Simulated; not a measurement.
# GaP (F-43m): P_Ga, q = −2

One charge state (−2) of a antisite in GaP (F-43m), run in a cell of 54 host atoms with 1 Ga taken out and 1 P put in.

Program: an electronic-structure code. Level of theory: plane-wave PAW DFT, r2SCAN and HSE06; relaxation and single points of a defect supercell at fixed charge in a uniform background. Results are calculated unless marked as measured.

**1. The structure**

The cell holds 54 atoms: 26 Ga and 28 P. Cell: a = 11.565 Å, b = 11.565 Å, c = 11.565 Å, α = 60.0°, β = 60.0°, γ = 60.0°. It derives from GaP (space group F-43m). Nearest the centre at fractional (0.667, 0.333, 0.667): P47 at 0.00 Å, P24 at 2.36 Å, P40 at 2.36 Å, P28 at 2.36 Å, P22 at 2.36 Å, Ga41 at 3.85 Å, Ga11 at 3.85 Å, Ga5 at 3.85 Å. The cell carries charge −2.

As a file:

```xyz
54
Lattice="0.0000 8.1774 8.1774 8.1774 0.0000 8.1774 8.1774 8.1774 0.0000" Properties=species:S:1:pos:R:3 pbc="T T T"
Ga    0.0000    0.0000    0.0000
P     4.0887    4.0887    4.0887
Ga    2.7258    2.7258    0.0000
P     6.8145    6.8145    4.0887
Ga    5.4517    5.4517    0.0000
P     9.5404    9.5404    4.0887
Ga    2.7258    0.0000    2.7258
P     6.8145    4.0887    6.8145
Ga    5.4516    2.7258    2.7258
P     9.5403    6.8145    6.8145
Ga    8.1774    5.4517    2.7258
P    12.2662    9.5404    6.8145
Ga    5.4517    0.0000    5.4517
P     9.5404    4.0887    9.5404
Ga    8.1774    2.7258    5.4517
P    12.2662    6.8145    9.5404
Ga   10.9033    5.4517    5.4517
P    14.9920    9.5404    9.5404
Ga    0.0000    2.7258    2.7258
P     4.0887    6.8145    6.8145
Ga    2.7258    5.4516    2.7258
P     6.8145    9.5403    6.8145
Ga    5.4517    8.1774    2.7258
P     9.5404   12.2662    6.8145
Ga    2.7258    2.7258    5.4516
P     6.8145    6.8145    9.5403
Ga    5.4516    5.4516    5.4516
P     9.5403    9.5403    9.5403
Ga    8.1774    8.1774    5.4516
P    12.2662   12.2662    9.5403
Ga    5.4517    2.7258    8.1774
P     9.5404    6.8145   12.2662
Ga    8.1774    5.4516    8.1774
P    12.2662    9.5403   12.2662
Ga   10.9033    8.1774    8.1774
P    14.9920   12.2662   12.2662
Ga    0.0000    5.4517    5.4517
P     4.0887    9.5404    9.5404
Ga    2.7258    8.1774    5.4517
P     6.8145   12.2662    9.5404
Ga    5.4517   10.9033    5.4517
P     9.5404   14.9920    9.5404
Ga    2.7258    5.4517    8.1774
P     6.8145    9.5404   12.2662
Ga    5.4516    8.1774    8.1774
P     9.5403   12.2662   12.2662
P     8.1774   10.9033    8.1774
P    12.2662   14.9920   12.2662
Ga    5.4517    5.4517   10.9033
P     9.5404    9.5404   14.9920
Ga    8.1774    8.1774   10.9033
P    12.2662   12.2662   14.9920
Ga   10.9033   10.9033   10.9033
P    14.9920   14.9920   14.9920
```

Screening for the image-charge correction: ε∞ = 10.68, ε0 = 12.72, computed on the host (DFPT, PBEsol).

The cell's shortest repeat is 11.6 Å.

**2. Relaxation, r2SCAN**

Each atom starts 0.05 Å or so off its site in a random direction: a symmetric start keeps its symmetry, and would miss off-centre moves and Jahn–Teller distortions. Forces are taken on a 2×2×2 shifted mesh. The cell holds 2 electrons more than the neutral one, with a uniform background that keeps it neutral on the whole.

The input, qm2.relax/input.yaml:

```yaml
crystal:
  lattice:
    - [0.0, 2.7258125, 2.7258125]
    - [2.7258125, 0.0, 2.7258125]
    - [2.7258125, 2.7258125, 0.0]
  atoms:
    - { symbol: Ga, position: [0.0, 0.0, 0.0] }
    - { symbol: P, position: [0.75, 0.75, 0.75] }
  supercell: [3, 3, 3]
  defects: [{ substitution: { at: 46, symbol: P } }]
total_charge: -2
basis:
  ecutwfc: 500
  xc_grid: 2
hamiltonian:
  xc: r2scan
  pseudopotentials: { kind: paw, paw: { folder: soft_1 } }
kpoints:
  mp_grid: { grid: [2, 2, 2], shift: [0.5, 0.5, 0.5] }
scf:
  occupations: { method: fixed }
  max_iter: 80
output:
  forces: true
  charged_corrections:
    epsilon: 10.68
    static_epsilon: 12.72
    defect_position: [0.666667, 0.333333, 0.666667]
relax:
  f_tol: 0.02
  max_steps: 60
  random_displacement: { amplitude: 0.05, seed: 1225 }
checkpoint:
  write: "../qm2.relax.run"
  compress: false
  write_wavefunctions: true
  write_every: 100000
```

Started as:

```bash
$ dft run input.yaml --threads 32 --pin off --max-ram 84787MiB --backend cuda --events-out ev --progress --plain --runs-dir out --max-vram 78GiB
```

Numbers of over 12 decimals in the logs are rounded to 6 here.

What it wrote:

```text
[... repeated set-up lines and file paths are left out, and long positions are rounded to six places ...]
Engine: dft, aarch64-unknown-linux-gnu
Pseudopotentials: kind: paw
Pseudopotential: Ga, paw, valence charge 13, recommended cutoff 500 eV (meta_gga), soft_1/Ga.paw
Pseudopotential: P, paw, valence charge 5, recommended cutoff 500 eV (meta_gga), soft_1/P.paw
Functional definition: r2SCAN
  parameter k0 = 0.174
  parameter k1 = 0.065
  parameter a1 = 4.9479
  exchange = r2scan_x(k0 = k0, k1 = k1, a1 = a1)
  correlation = r2scan_c
[...]
Crystal: 54 atoms, lattice volume = 1093.658 Å³
Basis set: ecut = 500 eV, 27725 PW (Γ), exchange–correlation on 180×180×180 points (8 copies of the dense FFT grid, shifted against one another)
Bands: 294, of which v1, the nominal top of the filled ones, is band 240 counted from 1 (239 counted from 0)
Symmetry: 1 space group operations
k-points: 4 of 8 (time reversal used)
Non-local potential: Ga, projectors of the file, l = 0: 2, l = 1: 2, l = 2: 3, l = 3: 1
Non-local potential: P, projectors of the file, l = 0: 2, l = 1: 2, l = 2: 1
PAW form: soft (Blöchl's): semilocal exchange-correlation on the pseudo side does not see the compensation charge
PAW frozen core: Ga, regenerated for the run's functional (the file was generated under x = pbe(κ = 0.804, μ = 0.219515), c = pbe(β = 0.066725))
PAW frozen core: P, regenerated for the run's functional (the file was generated under x = pbe(κ = 0.804, μ = 0.219515), c = pbe(β = 0.066725))
PAW one-centre angular grid: Ga, 590 points (default); XC on 160 Gauss nodes
PAW one-centre angular grid: P, 302 points (default); XC on 160 Gauss nodes
Initial density: superposition of atomic densities (chi_scale 0.1, normalization cell, long waves kept (reshape's long-wave potential 0.12 eV rms))
Initial wavefunctions: pseudopotential atomic-orbital guess
[...]
Functional: x = r2scan, c = r2scan; τ floored in thin density (d = 2e-4 eV/Å³)
SCF iter   1: F=—  HF=-119809.761985 eV  |Δ(HF+E_count)|=         —  Δρ=4.24e-2  dr2=1.86e1  dr2_τ=4.95e-1  Hψ=3987
preconditioner: auto → Resta (q_TF=auto, 2.378 Å⁻¹)  ε∞=4.1  [insulator: Δε(μ)=0.018 eV  Ē_g=14.040 eV  n_scr=258 (ndim 8)  ℏωp=24.6 eV  f_vac=0.000  ε∞_Penn≈4.1]
SCF iter   2: F=—  HF=-119809.735374 eV  |Δ(HF+E_count)|=   2.66e-2  Δρ=2.69e-2  dr2=5.29e0  dr2_τ=4.37e-2  Hψ=1674
[...]
SCF iter   9: F=-119810.682479 eV  HF=-119810.682480 eV  |Δ(HF+E_count)|=   7.41e-7  Δρ=1.27e-5  dr2=1.52e-6  dr2_τ=1.69e-8  Hψ=4261
SCF 1 converged in 9 iterations: F = -119810.682479 eV  dr2 = 1.52e-6
  greatest PAW one-centre occupation: 0.993 electrons in one spin orbital (limit 2), on the Ga atom at site 10 (counted from 0), in its partial waves of l = 2
relax step   1: F+E_penalty+E_count = -119810.68247897 eV  Δ(F+E_penalty+E_count) = +0.000e0 eV  max|allowed force component| = 1.114e0 eV/Å  Δτ_max = 0.0000 Å  (9 SCF iters, dr2 threshold 1.00e-5 eV, accepted)
[... the SCF cycles and remarks between the steps are left out from here to the last step ...]
relax step   2: F+E_penalty+E_count = -119811.42091792 eV  Δ(F+E_penalty+E_count) = -7.384e-1 eV  max|allowed force component| = 4.713e-1 eV/Å  Δτ_max = 0.0660 Å  (6 SCF iters, dr2 threshold 7.76e-5 eV, accepted)
relax step   3: F+E_penalty+E_count = -119811.59003881 eV  Δ(F+E_penalty+E_count) = -1.691e-1 eV  max|allowed force component| = 2.578e-1 eV/Å  Δτ_max = 0.2000 Å  (7 SCF iters, dr2 threshold 1.39e-5 eV, accepted)
relax step   4: F+E_penalty+E_count = -119811.62973497 eV  Δ(F+E_penalty+E_count) = -3.970e-2 eV  max|allowed force component| = 6.203e-1 eV/Å  Δτ_max = 0.0353 Å  (8 SCF iters, dr2 threshold 1.19e-5 eV, accepted)
relax step   5: F+E_penalty+E_count = -119811.79624787 eV  Δ(F+E_penalty+E_count) = -1.665e-1 eV  max|allowed force component| = 6.725e-1 eV/Å  Δτ_max = 0.1948 Å  (5 SCF iters, dr2 threshold 1.00e-4 eV, accepted)
relax step   6: F+E_penalty+E_count = -119811.89160452 eV  Δ(F+E_penalty+E_count) = -9.536e-2 eV  max|allowed force component| = 3.543e-1 eV/Å  Δτ_max = 0.1957 Å  (5 SCF iters, dr2 threshold 1.00e-4 eV, accepted)
relax step   7: F+E_penalty+E_count = -119811.99751058 eV  Δ(F+E_penalty+E_count) = -1.059e-1 eV  max|allowed force component| = 4.155e-1 eV/Å  Δτ_max = 0.2000 Å  (6 SCF iters, dr2 threshold 3.48e-5 eV, accepted)
relax step   8: F+E_penalty+E_count = -119812.11756504 eV  Δ(F+E_penalty+E_count) = -1.201e-1 eV  max|allowed force component| = 1.115e-1 eV/Å  Δτ_max = 0.1989 Å  (6 SCF iters, dr2 threshold 4.79e-5 eV, accepted)
relax step   9: F+E_penalty+E_count = -119812.12005236 eV  Δ(F+E_penalty+E_count) = -2.487e-3 eV  max|allowed force component| = 1.568e-1 eV/Å  Δτ_max = 0.0633 Å  (6 SCF iters, dr2 threshold 8.95e-7 eV, accepted)
relax step  10: F+E_penalty+E_count = -119812.12070922 eV  Δ(F+E_penalty+E_count) = -6.569e-4 eV  max|allowed force component| = 7.706e-2 eV/Å  Δτ_max = 0.0737 Å  (6 SCF iters, dr2 threshold 1.77e-6 eV, accepted)
relax step  11: F+E_penalty+E_count = -119812.12786824 eV  Δ(F+E_penalty+E_count) = -7.159e-3 eV  max|allowed force component| = 1.824e-2 eV/Å  Δτ_max = 0.0226 Å  (6 SCF iters, dr2 threshold 1.43e-6 eV, accepted)
[...]
iter 1 solved again at ethr=6.81e-11 eV; its pass at ethr=3.10e-3 eV (dr2=3.27e-7 eV) is discarded
[...]
SCF iter   3: F=-119812.127868 eV  HF=-119812.127868 eV  |Δ(HF+E_count)|=   5.06e-8  Δρ=1.82e-6  dr2=4.37e-8  dr2_τ=4.51e-10  Hψ=3184
SCF 12 converged in 3 iterations: F = -119812.127868 eV  dr2 = 4.37e-8
relax step  12: F+E_penalty+E_count = -119812.12786848 eV  Δ(F+E_penalty+E_count) = -2.437e-7 eV  max|allowed force component| = 1.824e-2 eV/Å  Δτ_max = 0.0000 Å  (3 SCF iters, accepted)
[...]
NSCF: frozen V_eff on 4 k-points
the band table was solved once a step of the walk had ended and its energy, with any forces and stress, was formed, with the checks that follow a solve (5818 applications of the Hamiltonian). They found nothing against the state; [...]
[...]
iter 1 solved again at ethr=9.20e-12 eV; its pass at ethr=3.10e-3 eV (dr2=4.41e-8 eV) is discarded
SCF iter   1: F=—  HF=-119812.127868 eV  |Δ(HF+E_count)|=         —  Δρ=1.82e-6  dr2=4.37e-8  dr2_τ=4.52e-10  Hψ=4236
[...]
SCF iter   2: F=-119812.127868 eV  HF=-119812.127868 eV  |Δ(HF+E_count)|=   2.08e-8  Δρ=1.24e-6  dr2=2.05e-8  dr2_τ=1.92e-10  Hψ=3096
SCF 13 converged in 2 iterations: F = -119812.127868 eV  dr2 = 2.05e-8
[...]
NSCF: frozen V_eff on 4 k-points
the band table was solved once a step of the walk had ended and its energy, with any forces and stress, was formed, with the checks that follow a solve (4209 applications of the Hamiltonian). They found nothing against the state; [...]
SCF converged after 2 iterations
Free energy (F): -119812.127868 eV
Harris-Foulkes:  -119812.127868 eV  (|F-HF|=1.45e-8)
Internal energy: -119812.127868 eV  (E = F + TS)
E sigma→0 (E₀):  -119812.127868 eV
Fermi energy:    8.529110 eV
--- Per-component energies (eV) ---
  E_band       = -1767.960026
  E_kinetic    = 4842.691797
  E_local      = -44273.422024  (includes V_loc(G=0)·N_el)
  E_nonlocal   = -1468.067888
  E_hartree    = 26768.101282
  E_xc         = -3423.185936
  E_vxc        = -3358.469315  (∫ρ·V_xc dr)
  E_paw        = -68031.334625  (= ΣΔE_a)
  E_vpaw       = -11207.883481  (= ΣTr[D̂ρ^β])
  E_aug_tail   = 0.000807  (compensation charges beyond the density's cutoff)
  E_vtau       = 160.986918  (kinetic-family band-sum trace: ∫τ·v_τ [+ j·A + Jᵃ·Aᵃ] dr)
  E_ewald      = -34207.388001
  E_core_change = -19.523281  (= ΣΔE_core)
  E_smearing   = -0.000000  (= −TS)
  E_closure    = 0.000000  (closes the sum)
  E_deformation_potential = -26.814580  (in the stress; not in F)
  Σ components = -119812.127868   (vs F -119812.127868, Δ=0.00e0)
--- Forces (eV/Å), atoms counted from 1 ---
  atom   1  Ga     0.00057358     0.00337465     0.00864643
  atom   2  P      0.00438623    -0.01262676     0.00596565
  [... 2 atoms left out ...]
  atom   5  Ga     0.00244758    -0.00607090    -0.00000795
  [... 1 atom left out ...]
  [... 48 more lines of this table ...]
  max |Σ_I F_I| component: 7.18e-4 eV/Å
--- Charged-cell corrections in eV (Makov–Payne, q = -2.000 e, ε = 12.720) ---
  F (periodic)     = -119812.127868  (uncorrected; the corrections below are reported, never added to it)
  E_corr1          = +0.634708  (monopole, q²α_M/2εL)
  F Makov-Payne    = -119811.493161  (F + E_corr1; no measured alignment; for a localised charge, not one spread in a band: unchecked)
  no potential alignment in this run, which stands beside a crystal: run the host's input off dft write-host-input, and read the two finished runs by dft place-levels (neither reads a slab, a wire or a sheet, whose cell leaves a vacuum)
--- Band table (eV) ---
  k-point 0: bands = ["-8.3751", "-8.3746", "-8.3732", "-8.3538", "-8.3460", "-8.3400", "-8.3398", "-8.3242", "-8.3219", "-8.3216", [... rest cut ...]
  k-point 1: bands = ["-8.3767", "-8.3751", "-8.3724", "-8.3528", "-8.3476", "-8.3407", "-8.3402", "-8.3261", "-8.3207", "-8.3196", [... rest cut ...]
--- Relaxed structure (12 steps of the walk, 12 accepted, 0 SCFs on fresh bases) ---
  F+E_penalty+E_count = -119812.12786848 eV   max|allowed force component| = 1.824e-2 eV/Å
  atoms:
    - { symbol: Ga, position: [-0.001125, -0.000159, -0.001565] }
    - { symbol: P, position: [0.249052, 0.250399, 0.248318] }
    [... 2 atoms left out ...]
    - { symbol: Ga, position: [-0.000798, -0.000250, 0.663585] }
    [... 1 atom left out ...]
  [... 48 more lines of this table ...]
```

Wall time 17 s (1 × NVIDIA GB200 with 32 threads of Arm Neoverse V2, shared host); peak memory 3 GiB; 63 s of CPU time.

Step by step:

| step | energy less that of the first step (eV) | largest force component (eV/Å) |
| --- | --- | --- |
| 1 | 0.0000 | 1.1141 |
| 2 | -0.7384 | 0.4713 |
| 3 | -0.9076 | 0.2578 |
| 4 | -0.9473 | 0.6203 |
| 5 | -1.1138 | 0.6725 |
| 6 | -1.2091 | 0.3543 |
| 7 | -1.3150 | 0.4154 |
| 8 | -1.4351 | 0.1115 |
| 9 | -1.4376 | 0.1568 |
| 10 | -1.4382 | 0.0771 |
| 11 | -1.4454 | 0.0182 |
| 12 | -1.4454 | 0.0182 |

The atoms that moved most (Å, from the sites as typed, ahead of the random displacement, the mean shift of all atoms taken out):

| atom | dx | dy | dz | length |
| --- | --- | --- | --- | --- |
| P47 | 0.503 | 0.501 | 0.503 | 0.870 |
| P22 | 0.112 | 0.111 | 0.112 | 0.193 |
| Ga41 | 0.058 | -0.103 | 0.057 | 0.131 |
| Ga29 | -0.101 | 0.058 | 0.058 | 0.130 |
| Ga45 | 0.057 | 0.058 | -0.100 | 0.128 |
| P40 | -0.071 | 0.046 | 0.047 | 0.096 |
| P28 | 0.047 | -0.069 | 0.045 | 0.094 |
| P24 | 0.046 | 0.045 | -0.068 | 0.094 |

The largest force component ends at 0.0182 eV/Å, within the tolerance of 0.02 eV/Å. The energy fell by 1.45 eV, counted from the randomly displaced start.

Neighbours of P47 at the end:

| atom | distance (Å) |
| --- | --- |
| P28 | 2.319 |
| P24 | 2.320 |
| P40 | 2.323 |
| P22 | 3.037 |
| Ga53 | 3.172 |
| Ga11 | 3.175 |
| Ga43 | 3.175 |
| P46 | 3.765 |
| P42 | 3.765 |
| P30 | 3.766 |

**3. Levels and charges at this geometry**

This run also reports how far each state near the gap is spread.

The input, qm2.semi/input.yaml:

```yaml
crystal:
  checkpoint: "../qm2.relax.run"
  host: checkpoint
total_charge: -2
basis:
  ecutwfc: 500
  xc_grid: 2
hamiltonian:
  xc: r2scan
  pseudopotentials: { kind: paw, paw: { folder: soft_1 } }
kpoints:
  mp_grid: { grid: [2, 2, 2], shift: [0.5, 0.5, 0.5] }
scf:
  occupations: { method: fixed }
  max_iter: 80
output:
  forces: true
  charged_corrections:
    epsilon: 10.68
    static_epsilon: 12.72
    defect_position: [0.666667, 0.333333, 0.666667]
  eigenvalues: true
  eigenstates: { localisation: true }
checkpoint:
  read: "../qm2.relax.run"
  write: "../qm2.semi.run"
  compress: false
  write_wavefunctions: false
  write_every: 100000
```

What it wrote:

```text
[...]
crystal.checkpoint: the structure is that of <dir>, a `relax` run, at its step 12: its result, under r2scan at a charge of -2 e; 54 atoms read, 0 with a starting moment; crystal.structure_sha256 for this input is
[...]
device memory: the entry about to start is reckoned to put 14.5 GiB on a device that reports 179.7 GiB free (of which the cap on the GPU budget leaves the run 78.0 GiB)
GPU FFT provider: cuFFT
GPU libraries: cuBLAS 13.8.1, cuFFT 12.4.0, cuSOLVER 12.3.2
GPU matrix products: emulated (plane waves: as basis.precision tells), large ones in fixed point in workspaces of 1.00 GiB
Crystal: 54 atoms, lattice volume = 1093.658 Å³
Basis set: ecut = 500 eV, 27725 PW (Γ), exchange–correlation on 180×180×180 points (8 copies of the dense FFT grid, shifted against one another)
Bands: 294, of which v1, the nominal top of the filled ones, is band 240 counted from 1 (239 counted from 0)
Symmetry: 1 space group operations
[...]
k-points: 4 of 8 (time reversal used)
[...]
GPU buffer pool allocated for 729000 grid points (all kernels)
GPU transforms: local potential and band sums: pruned to the plane-wave sphere, on 90×90×90
[...]
SCF iter   1: F=—  HF=-119812.127868 eV  |Δ(HF+E_count)|=         —  Δρ=1.24e-6  dr2=2.05e-8  dr2_τ=1.92e-10  Hψ=2910
[...]
SCF iter   2: F=-119812.127868 eV  HF=-119812.127868 eV  |Δ(HF+E_count)|=   9.42e-9  Δρ=8.39e-7  dr2=9.78e-9  dr2_τ=8.57e-11  Hψ=2159
SCF 1 converged in 2 iterations: F = -119812.127868 eV  dr2 = 9.78e-9
[...]
SCF converged after 2 iterations
Free energy (F): -119812.127868 eV
[...]
Internal energy: -119812.127868 eV  (E = F + TS)
E sigma→0 (E₀):  -119812.127868 eV
Fermi energy:    8.529112 eV
[...]
--- Forces (eV/Å), atoms counted from 1 ---
  atom   1  Ga     0.00057284     0.00337690     0.00864824
  atom   2  P      0.00438772    -0.01262767     0.00596706
  [... 4 atoms left out ...]
  [... 48 more lines of this table ...]
  max |Σ_I F_I| component: 7.20e-4 eV/Å
--- Charged-cell corrections in eV (Makov–Payne, q = -2.000 e, ε = 10.680 of the electrons, 12.720 with the ions) ---
[...]
E_corr1          = +0.755944  (monopole, q²α_M/2εL)
  F Makov-Payne    = n/a  (the rows are of the electrons' constant alone; dft place-levels tells what screens the charge)
[...]
--- Band table (eV) ---
[...]
```

The job ended after 2.7 s (1 × NVIDIA GB200 with 32 threads; peak memory 2.1 GiB).

(Part 1 of 2 ends here.)

[Logs are printed without paths, hosts, clocks, repeated set-up lines and the standing remarks that a program may print on its own settings, such as how far it seeks lower states.]

[Hosts, paths, dates, database ids (printed as entryN), source tags and the programs' standing remarks are cut or masked in the printed files.]

[A defect's name tells the site on which it was built; relaxed atoms can leave that site.]

[For some hosts the program warned that the k-mesh of the response run may be too coarse for force constants and the static dielectric constant; such warnings are not shown here.]
